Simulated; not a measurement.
Computed results, one entry a study.

**Polarisability and absorbance of two-dimensional Ba2P (model structure)**

The cell holds 3 atoms: 2 Ba and 1 P. Cell: a = 4.618 Å, b = 4.618 Å, c = 18.400 Å, α = 90.0°, β = 90.0°, γ = 60.0°. All N replaced by P in a single layer of Ba2N. Vacuum lies along c.

```yaml
method: DFT, PBE, plane-wave PAW, default files, scalar-relativistic, independent-particle optical response without local fields (and 2 further levels or steps)
program: unnamed code
settings_of_one_run: response mesh 15×15×1, line width 0.1 eV, carrier damping 0.05 eV, cutoff 420 eV, Fermi-Dirac occupations, smearing width 0.05 eV, geometry relaxed
cost: 3 runs, 1.9 min in all on 4 threads of Intel Xeon Platinum 8559C (Emerald Rapids), shared host (the runs of this entry)
notes: Values taken over the cell’s volume include its vacuum. The program’s warnings: optics on partly filled bands. The Fermi-Dirac width of 0.05 eV acts as an electron temperature of 580 K in the carriers’ term. In the base run ε includes the program’s bounded estimate of what the bands above those summed add. Spin-orbit coupling is left out although heavy atoms are present.
gap_on_the_path: 0 eV
strongest_absorbance_peak: 14.6 eV
peak_absorbance: 11.9 %
```

At this level (PBE, independent particles) the Ba2P sheet is metallic or nearly so and absorbs 6.4 % of green light at normal incidence. In the base run the highest peak of the absorbance, the carriers’ rise at the lowest energies apart, is 11.9 % of normally incident light, at 14.63 eV (E ∥ x, up to 15 eV).

[Logs are printed without paths, hosts, clocks, repeated set-up lines and the standing remarks that a program may print on its own settings, such as how far it seeks lower states.]

[Hosts, paths, dates, database ids (printed as entryN), source tags and the programs' standing remarks are cut or masked in the printed files.]
